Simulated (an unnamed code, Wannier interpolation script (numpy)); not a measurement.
## Strain and the Hall conductivities of ZrOs

How sensitive is the Hall response of ZrOs to the lattice?

Main program and level: unnamed code; PBEsol, plane waves, spinors with spin–orbit coupling; Wannier interpolation.

## (1) The starting structure

It takes space group Pm-3m (No. 221, cubic). The conventional cell has a = 3.263 Å, b = 3.263 Å, c = 3.263 Å, α = 90.00°, β = 90.00°, γ = 90.00°. Nearest to Zr lie 8 Os at 2.83 Å. Os has 8 Zr at 2.83 Å nearest. Farther neighbours are not listed.

The cell is taken from the Crystallography Open Database. 

## (2) The state with spin–orbit coupling, the unnamed code

Without spin–orbit coupling the spin Hall conductivity of a non-magnetic crystal vanishes, so the run uses two-component states. It also sets the energy scale for the windows of the Wannier step. A path through the zone is solved too, as a test for the model.

The input, input.yaml:

```yaml
crystal:
  lattice:
    - [3.263, 0.0, 0.0]
    - [0.0, 3.263, 0.0]
    - [0.0, 0.0, 3.263]
  atoms:
    - { symbol: Zr, position: [0.5, 0.5, 0.5] }
    - { symbol: Os, position: [0.0, 0.0, 0.0] }
kpoints:
  mp_grid: { grid: [7, 7, 7] }
  band_path:
    path:
      - [0.0, 0.0, 0.0]
      - [0.0, 0.5, 0.0]
      - [0.5, 0.5, 0.0]
      - [0.0, 0.0, 0.0]
      - [0.5, 0.5, 0.5]
      - [0.0, 0.5, 0.0]
    npoints: 15
scf:
  occupations: { method: fermi_dirac, width: 0.05 }
  n_extra_bands: 26
  max_iter: 120
hamiltonian:
  xc: pbesol
magnetization:
  noncollinear: true
  spin_orbit: true
output:
  write_bands: true
  eigenvalues: true
checkpoint:
  write: ck
```

Run with:

```
$ dft run input.yaml --threads 4 --pin off --max-ram 9216MiB --backend cpu --events-out ev --progress --plain --runs-dir out
```

Numbers of over 12 decimals in the logs are rounded to 6 here.

What it wrote:

```text
scf.n_extra_bands = 26 over 28 filled bands (N_el = 28.0): the run solves 54 bands
Engine: dft, x86_64-unknown-linux-gnu
Pseudopotentials: kind: paw_fr
Pseudopotential: Zr, paw_fr, valence charge 12, recommended cutoff 420 eV (normal), Zr.paw#standard-fr
Pseudopotential: Os, paw_fr, valence charge 16, recommended cutoff 420 eV (normal), Os.paw#standard-fr
Functional definition: PBEsol
[...]
k-point 0: bands = [... 24 lower, 17.9752, 17.9752, 18.5115, 18.5115, 21.9023, 21.9023, 21.9023, 21.9023, ... 22 higher]
  k-point 1: bands = [... 24 lower, 18.0337, 18.0337, 18.5453, 18.5453, 21.3451, 21.3451, 22.0684, 22.0684, ... 22 higher]
  k-point 2: bands = [... 24 lower, 18.1105, 18.1105, 18.7744, 18.7744, 20.0800, 20.0800, 21.5264, 21.5264, ... 22 higher]
  k-point 19: bands = [... 24 lower, 17.6994, 17.6994, 17.7678, 17.7678, 20.5368, 20.5368, 20.6334, 20.6334, ... 22 higher]
[key lines of the parts left out:]
SCF converged after 9 iterations
Magnetization: |M| = 0.0000 μB,  M = (+0.0000, +0.0000, +0.0000) μB
Free energy (F): -15410.276778 eV
Fermi energy:    19.617756 eV
```

Wall time 5.6 s (4 threads of Intel Xeon Platinum 8375C at 2.90GHz (Ice Lake), shared host); peak memory 0.57 GiB; 20 s of CPU time.

Numbers from this step:

```
Fermi energy : 19.62 eV
```

The run, held to time reversal, converged; its Fermi energy lies at 19.62 eV on this program's zero.

## (3) The Wannier set

The dense sums are done on a tight-binding model made from this coarse mesh. The frozen window covers the Fermi energy, where the model has to be best; the outer window reaches high to give the trial orbitals states to project on.

Trial orbitals: Zr 5s, Zr 5p, Zr 4d, Os 6s, Os 6p and Os 5d (36 spinor functions). The windows are counted from the Fermi energy of the run before: outer to 37.1 eV above it, frozen to 3.0 eV.

input.yaml, the sections that differ from step 2:

```yaml
kpoints:
  mp_grid: { grid: [7, 7, 7] }
checkpoint:
  read: ck
output:
  wannier:
    kmesh: [4, 4, 4]
    projections:
      - { species: Zr, l: s, shell: 5 }
      - { species: Zr, l: p, shell: 5 }
      - { species: Zr, l: d, shell: 4 }
      - { species: Os, l: s, shell: 6 }
      - { species: Os, l: p, shell: 6 }
      - { species: Os, l: d, shell: 5 }
    seedname: w
    disentanglement: { window: [11.59, 56.71], frozen_window: [11.59, 22.62] }
# crystal, scf, hamiltonian, magnetization: as in step 2
```

What it wrote:

```text
Zr: the file doesn't list 5p, so it is added from the neutral free atom; the dataset's partial waves leave at most 3.6e-4 of an orbital's norm unspanned inside its sphere
Os: the file doesn't list 6p, so it is added from the neutral free atom; the dataset's partial waves leave at most 5.1e-3 of an orbital's norm unspanned inside its sphere
[...]
Crystal: 2 atoms, lattice volume = 34.742 Å³
[...]
k-point 0: bands = [... 24 lower, 17.9752, 17.9752, 18.5115, 18.5115, 21.9023, 21.9023, 21.9023, 21.9023, ... 22 higher]
  k-point 1: bands = [... 24 lower, 18.0337, 18.0337, 18.5452, 18.5452, 21.3451, 21.3451, 22.0684, 22.0684, ... 22 higher]
  k-point 2: bands = [... 24 lower, 18.1104, 18.1104, 18.7744, 18.7744, 20.0801, 20.0801, 21.5264, 21.5264, ... 22 higher]
  k-point 19: bands = [... 24 lower, 17.6994, 17.6994, 17.7678, 17.7678, 20.5367, 20.5367, 20.6333, 20.6333, ... 22 higher]
[key lines of the parts left out:]
SCF converged after 2 iterations
Magnetization: |M| = 0.0000 μB,  M = (+0.0000, +0.0000, +0.0000) μB
Free energy (F): -15410.276778 eV
Fermi energy:    19.617748 eV
```

Elapsed: 10 s, on 4 threads; peak memory 0.77 GiB; 31 s of CPU time.

The run warns that some states missed the solver's threshold; the test on the path below shows whether that reached the model.

The run wrote the overlaps, projections and energies for the next step.

## (4) Sums over the zone

Now the model is summed over the zone. Several meshes show the convergence; the finer ones use the symmetry of the state to skip equivalent points.

A script picks the subspace from the projections, lowers the spread by a short descent, and takes spin and orbital operators from the orthonormalised projections. Pairs of states closer than 0.02 eV are damped in the spin and orbital sums (the key broadening serves the optics alone). Meshes are rounded to multiples of the Wannier mesh, and the results are averaged over the point group, which imposes its zeros and equalities. The tops of the windows are set anew from the energies on the Wannier mesh. 

The input, berry.in:

```
seed = w
model = projections
fermi_energy = 19.61776
temperature = 300
threads = 4
electrons = 12
meshes = 24 24 24  52 52 52  76 76 76
reduce_mesh = true
outer_window = 11.59 56.13
frozen_window = 11.59 22.62
subspace_iterations = 15
spread_steps = 150
start = atomic
broadening = 0.1
bands_file = bands.tsv
path = 0 0 0  0 0.5 0  0.5 0.5 0  0 0 0  0.5 0.5 0.5  0 0.5 0
check_window = 1.5
```

Run with:

```
$ python berry.py berry.in
```

What it wrote:

```text
Wannier interpolation of Berry-phase quantities

 bands 88, functions 36, k-points 64 (4 4 4), neighbours 6
 states in the outer window: 62 to 70; frozen: 16 to 20
 subspace: Omega_I = 35.1339 A^2 after 15 iterations; least singular value of the projections 4.86e-02; spread descent 40 steps; share on the trial orbitals 0.9857
 total spread 56.3934 A^2
   n      centre (A)                     spread (A^2)
   1    1.6315    1.6315    1.6315     1.8463
   2    1.6315    1.6315    1.6315     1.8463
   3    1.6315    1.6315    1.6315     2.3834
   4    1.6315    1.6315    1.6315     2.3834
   5    1.6315    1.6315    1.6315     2.3838
   6    1.6315    1.6315    1.6315     2.3838
[...]
sums are averaged over 96 operations of the point group (48 with time reversal)
 Fermi level of the model for 12 electrons at 300 K: 19.6834 eV (+66 meV from the typed one)

 bands on the path within 1.5 eV of the Fermi level: miss against the run's own, r.m.s. 28.5 meV, largest 130 meV (726 levels)
 model ready after 9 s

 anomalous Hall conductivity at the Fermi level (S/cm)
   mesh            T = 0: yz          zx          xy    |  T: yz          zx          xy       seconds   points summed
   24   24   24          0.0         0.0         0.0  |         0.0         0.0         0.0      12.1     13824
   52   52   52          0.0         0.0         0.0  |         0.0         0.0         0.0       4.3      5376
   76   76   76          0.0         0.0         0.0  |         0.0         0.0         0.0      12.1     14080
 mesh 24 24 24: spin Hall z:xy x:yz y:zx     111.2     111.2     111.2; orbital    3703.5    3703.5    3703.5; Nernst   0.000   0.000   0.000
 mesh 52 52 52: spin Hall z:xy x:yz y:zx     111.1     111.1     111.1; orbital    3718.8    3718.8    3718.8; Nernst   0.000   0.000   0.000
 mesh 76 76 76: spin Hall z:xy x:yz y:zx     111.1     111.1     111.1; orbital    3711.8    3711.8    3711.8; Nernst   0.000   0.000   0.000
 largest part removed by the averaging on the shifted mesh 24 24 24 (noise of model and mesh): ahc 0, shc 7, ohc 70

 at the Fermi level, T = 300 K: states below 12.000, density of states 0.392 /eV a cell
[...]
plasma energies xx yy zz (eV):    4.758    4.758    4.758
[...]
spin Hall conductivity ((hbar/e) S/cm); rows current, columns field
   x         0.0        0.0        0.0
             0.0        0.0      111.1
             0.0     -111.1        0.0
   y         0.0        0.0     -111.1
             0.0        0.0        0.0
           111.1        0.0        0.0
   z         0.0      111.1        0.0
          -111.1        0.0        0.0
             0.0        0.0        0.0
 orbital (atom-centred) Hall conductivity ((hbar/e) S/cm); rows current, columns field
   x         0.0        0.0        0.0
             0.0        0.0     3711.8
             0.0    -3711.8        0.0
   y         0.0        0.0    -3711.8
             0.0        0.0        0.0
          3711.8        0.0        0.0
   z         0.0     3711.8        0.0
         -3711.8        0.0        0.0
             0.0        0.0        0.0
[...]
done after 38 s
```

It took 38 s on 4 threads; peak memory 0.33 GiB.

Counting electrons on the dense mesh moves the Fermi energy by +66 meV from the typed one; the mesh and smearing of the self-consistent run and the miss of the model all enter. All sums of the script use the moved value.

The model follows the run's bands within 1.5 eV of the Fermi energy to 29 meV r.m.s. and 130 meV at worst, inside the 50 and 400 meV that were set as limits.

On the meshes from coarse to fine the spin Hall component z:xy at 300 K reads 111, 111 and 111 (hbar/e) S/cm. The last step changes it by under 1 %, so at the Fermi energy the sum has settled for this model.

T = 300 K, mesh [76, 76, 76]. Spin Hall conductivity, z:xy = x:yz = y:zx against shift of the Fermi energy, zero at the neutral filling:

| shift of the Fermi energy (eV) | spin Hall conductivity, z:xy = x:yz = y:zx ((hbar/e) S/cm) |
| --- | --- |
| -1.50 | 726 |
| -1.40 | 345 |
| -1.35 | 262 |
| -1.25 | 163 |
| -1.20 | 131 |
| -1.10 | 110 |
| -1.00 | 118 |
| -0.95 | 130 |
| -0.85 | 156 |
| -0.75 | 193 |
| -0.70 | 208 |
| -0.60 | 193 |
| -0.55 | 173 |
| -0.45 | 137 |
| -0.35 | 120 |
| -0.30 | 114 |
| -0.20 | 108 |
| -0.10 | 107 |
| -0.05 | 108 |
| 0.00 | 111 |
| 0.05 | 116 |
| 0.10 | 123 |
| 0.20 | 148 |
| 0.30 | 198 |
| 0.35 | 242 |
| 0.45 | 403 |
| 0.55 | 793 |
| 0.60 | 1032 |
| 0.70 | 1029 |
| 0.75 | 865 |
| 0.85 | 578 |
| 0.95 | 511 |
| 1.00 | 554 |
| 1.10 | 552 |
| 1.20 | 467 |
| 1.25 | 450 |
| 1.35 | 440 |
| 1.40 | 442 |
| 1.50 | 441 |

## (5) SCF on spinors, the unnamed code

The cell is changed (axial strain -0.040, counted from the unstrained cell), and the chain is run anew.

The cell differs from the one that the last finished run ended in (a 3.263 → 3.330 Å, b 3.263 → 3.330 Å, c 3.263 → 3.132 Å).

input.yaml, the sections that differ from step 3:

```yaml
crystal:
  lattice:
    - [3.33028543, 0.0, 0.0]
    - [0.0, 3.33028543, 0.0]
    - [0.0, 0.0, 3.13248]
  atoms:
    - { symbol: Zr, position: [0.5, 0.5, 0.5] }
    - { symbol: Os, position: [0.0, 0.0, 0.0] }
kpoints:
  mp_grid: { grid: [6, 6, 7] }
  band_path:
    path:
      - [0.0, 0.0, 0.0]
      - [0.0, 0.5, 0.0]
      - [0.5, 0.5, 0.0]
      - [0.0, 0.0, 0.0]
      - [0.0, 0.0, 0.5]
      - [0.0, 0.5, 0.5]
    npoints: 15
output:
  write_bands: true
  eigenvalues: true
checkpoint:
  write: ck
# scf, hamiltonian, magnetization: as in step 3
```

Run with:

```
$ dft run input.yaml --threads 4 --pin off --max-ram 9216MiB --backend cpu --events-out ev --progress --plain --runs-dir out
```

What it wrote:

```text
[...]
Crystal: 2 atoms, lattice volume = 34.742 Å³
Basis set: ecut = 420 eV, 699 PW (Γ)
Bands: 54, of which v1, the nominal top of the filled ones, is band 28 counted from 1 (27 counted from 0)
Symmetry: 16 space group operations + 16 with time reversal
[...]
k-points: 40 of 252
Projection manifold: j_resolved (fully-relativistic pseudo-atomic orbitals)
[...]
k-point 0: bands = [... 24 lower, 18.1874, 18.1874, 18.6309, 18.6309, 21.4147, 21.4147, 22.3144, 22.3144, ... 22 higher]
  k-point 1: bands = [... 24 lower, 18.0570, 18.0570, 18.5258, 18.5258, 21.7390, 21.7390, 21.7406, 21.7406, ... 22 higher]
  k-point 2: bands = [... 24 lower, 17.9853, 17.9853, 18.5145, 18.5145, 20.4050, 20.4050, 21.2533, 21.2533, ... 22 higher]
  k-point 39: bands = [... 24 lower, 17.7744, 17.7744, 17.8340, 17.8340, 20.1173, 20.1173, 20.5035, 20.5035, ... 22 higher]
[key lines of the parts left out:]
SCF converged after 7 iterations
Magnetization: |M| = 0.0000 μB,  M = (+0.0000, +0.0000, +0.0000) μB
Free energy (F): -15410.165969 eV
Fermi energy:    19.766366 eV
```

Elapsed: 5.9 s, on 4 threads; peak memory 0.61 GiB; 22 s of CPU time.

Numbers from this step:

| Quantity | Value |
| --- | --- |
| Fermi energy | 19.77 eV |

The run, held to time reversal, converged; its Fermi energy lies at 19.77 eV on this program's zero.

## (6) Overlaps and projections

The Wannier step is made anew for this run.

Trial orbitals: Zr 5s, Zr 5p, Zr 4d, Os 6s, Os 6p and Os 5d (36 spinor functions). The windows are counted from the Fermi energy of the run before: outer to 37.1 eV above it, frozen to 3.0 eV.

input.yaml, the sections that differ from step 5:

```yaml
kpoints:
  mp_grid: { grid: [6, 6, 7] }
checkpoint:
  read: ck
output:
  wannier:
    kmesh: [4, 4, 5]
    projections:
      - { species: Zr, l: s, shell: 5 }
      - { species: Zr, l: p, shell: 5 }
      - { species: Zr, l: d, shell: 4 }
      - { species: Os, l: s, shell: 6 }
      - { species: Os, l: p, shell: 6 }
      - { species: Os, l: d, shell: 5 }
    seedname: w
    disentanglement: { window: [11.58, 56.86], frozen_window: [11.58, 22.77] }
# crystal, scf, hamiltonian, magnetization: as in step 5
```

What it wrote:

```text
[...]
Crystal: 2 atoms, lattice volume = 34.742 Å³
Basis set: ecut = 420 eV, 699 PW (Γ)
Bands: 54, of which v1, the nominal top of the filled ones, is band 28 counted from 1 (27 counted from 0)
Symmetry: 16 space group operations + 16 with time reversal
[...]
k-points: 40 of 252
Projection manifold: j_resolved (fully-relativistic pseudo-atomic orbitals)
[...]
k-point 0: bands = [... 24 lower, 18.1874, 18.1874, 18.6309, 18.6309, 21.4147, 21.4147, 22.3144, 22.3144, ... 22 higher]
  k-point 1: bands = [... 24 lower, 18.0570, 18.0570, 18.5258, 18.5258, 21.7390, 21.7390, 21.7406, 21.7406, ... 22 higher]
  k-point 2: bands = [... 24 lower, 17.9853, 17.9853, 18.5145, 18.5145, 20.4050, 20.4050, 21.2533, 21.2533, ... 22 higher]
  k-point 39: bands = [... 24 lower, 17.7744, 17.7744, 17.8340, 17.8340, 20.1173, 20.1173, 20.5035, 20.5035, ... 22 higher]
[key lines of the parts left out:]
SCF converged after 2 iterations
Magnetization: |M| = 0.0000 μB,  M = (+0.0000, +0.0000, +0.0000) μB
Free energy (F): -15410.165969 eV
Fermi energy:    19.766383 eV
```

Wall time 16 s (4 threads); peak memory 0.83 GiB; 51 s of CPU time.

The run warns that some states missed the solver's threshold; the test on the path below shows whether that reached the model.

The run wrote the overlaps, projections and energies for the next step.

## (7) Sums over the zone

The script again builds its own model from the overlaps and sums it.

The input, berry.in:

```
seed = w
model = projections
fermi_energy = 19.76637
temperature = 300
threads = 4
electrons = 12
meshes = 20 20 25  40 40 50  60 60 75
reduce_mesh = true
outer_window = 11.58 56.50
frozen_window = 11.58 22.77
subspace_iterations = 15
spread_steps = 150
start = atomic
l_leaves_out = 2 5  # p shells of the metals
broadening = 0.1
bands_file = bands.tsv
path = 0 0 0  0 0.5 0  0.5 0.5 0  0 0 0  0 0 0.5  0 0.5 0.5
check_window = 1.5
```

Run with:

```
$ python berry.py berry.in
```

What it wrote:

```text
Wannier interpolation of Berry-phase quantities

 bands 88, functions 36, k-points 80 (4 4 5), neighbours 6
 states in the outer window: 62 to 70; frozen: 16 to 20
 subspace: Omega_I = 35.4310 A^2 after 15 iterations; least singular value of the projections 4.67e-02; spread descent 134 steps; share on the trial orbitals 0.9862
 total spread 42.5376 A^2
   n      centre (A)                     spread (A^2)
   1    1.6649    0.7556    1.5662     1.3377
   2    1.6653    2.5747    1.5663     1.3378
   3    1.6651    1.6651    0.7047     1.4068
   4    1.6652    1.6651    2.4277     1.4070
   5    0.7556    1.6651    1.5662     1.3377
   6    2.5747    1.6652    1.5663     1.3377
[...]
sums are averaged over 32 operations of the point group (16 with time reversal)
 Fermi level of the model for 12 electrons at 300 K: 19.6853 eV (-81 meV from the typed one)

 bands on the path within 1.5 eV of the Fermi level: miss against the run's own, r.m.s. 26.4 meV, largest 138 meV (910 levels)
 model ready after 24 s

 anomalous Hall conductivity at the Fermi level (S/cm)
   mesh            T = 0: yz          zx          xy    |  T: yz          zx          xy       seconds   points summed
   20   20   25          0.0         0.0         0.0  |         0.0         0.0         0.0      10.8     10000
   40   40   50          0.0         0.0         0.0  |         0.0         0.0         0.0      10.0     10080
   60   60   75          0.0         0.0         0.0  |         0.0         0.0         0.0      21.9     23040
 mesh 20 20 25: spin Hall z:xy x:yz y:zx     353.5     240.8     203.3; orbital    4040.5    2481.3    3723.7; Nernst   0.000   0.000   0.000
 mesh 40 40 50: spin Hall z:xy x:yz y:zx     311.8     235.9     197.8; orbital    4018.7    2475.5    3792.2; Nernst   0.000   0.000   0.000
 mesh 60 60 75: spin Hall z:xy x:yz y:zx     364.6     240.9     202.4; orbital    4005.5    2471.4    3772.6; Nernst   0.000   0.000   0.000
 largest part removed by the averaging on the shifted mesh 20 20 25 (noise of model and mesh): ahc 0, shc 10, ohc 171

 at the Fermi level, T = 300 K: states below 12.000, density of states 0.448 /eV a cell
[...]
plasma energies xx yy zz (eV):    4.442    4.442    4.758
[...]
spin Hall conductivity ((hbar/e) S/cm); rows current, columns field
   x         0.0        0.0        0.0
             0.0        0.0      240.9
             0.0     -202.4        0.0
   y         0.0        0.0     -240.9
             0.0        0.0        0.0
           202.4        0.0        0.0
   z         0.0      364.6        0.0
          -364.6        0.0        0.0
             0.0        0.0        0.0
 orbital (atom-centred) Hall conductivity ((hbar/e) S/cm); rows current, columns field
   x         0.0        0.0        0.0
             0.0        0.0     2471.4
             0.0    -3772.6        0.0
   y         0.0        0.0    -2471.4
             0.0        0.0        0.0
          3772.6        0.0        0.0
   z         0.0     4005.5        0.0
         -4005.5        0.0        0.0
             0.0        0.0        0.0
[...]
done after 67 s
```

Elapsed: 68 s, on 4 threads; peak memory 0.52 GiB.

Counting electrons on the dense mesh moves the Fermi energy by -81 meV from the typed one; the mesh and smearing of the self-consistent run and the miss of the model all enter. All sums of the script use the moved value.

The model follows the run's bands within 1.5 eV of the Fermi energy to 26 meV r.m.s. and 138 meV at worst, inside the 50 and 400 meV that were set as limits.

On the meshes from coarse to fine the spin Hall component z:xy at 300 K reads 354, 312 and 365 (hbar/e) S/cm. The last step changes it by about 14 %, so the sum is not converged.

(Part 1 of 2 ends here.)

[Logs and program files are shortened in this print: banners, set-up blocks, solver, clock and traceback lines can be left out without a mark of their own.]

[Logs are printed without paths, hosts, clocks, repeated set-up lines and the standing remarks that a program may print on its own settings, such as how far it seeks lower states.]

[Hosts, paths, dates, database ids (printed as entryN), source tags and the programs' standing remarks are cut or masked in the printed files.]

[Where a cell is said to come from a database of computed structures, the database is the Materials Project.]

[Lattice constants of own cells that a recipe calls measured were typed without a cited source.]
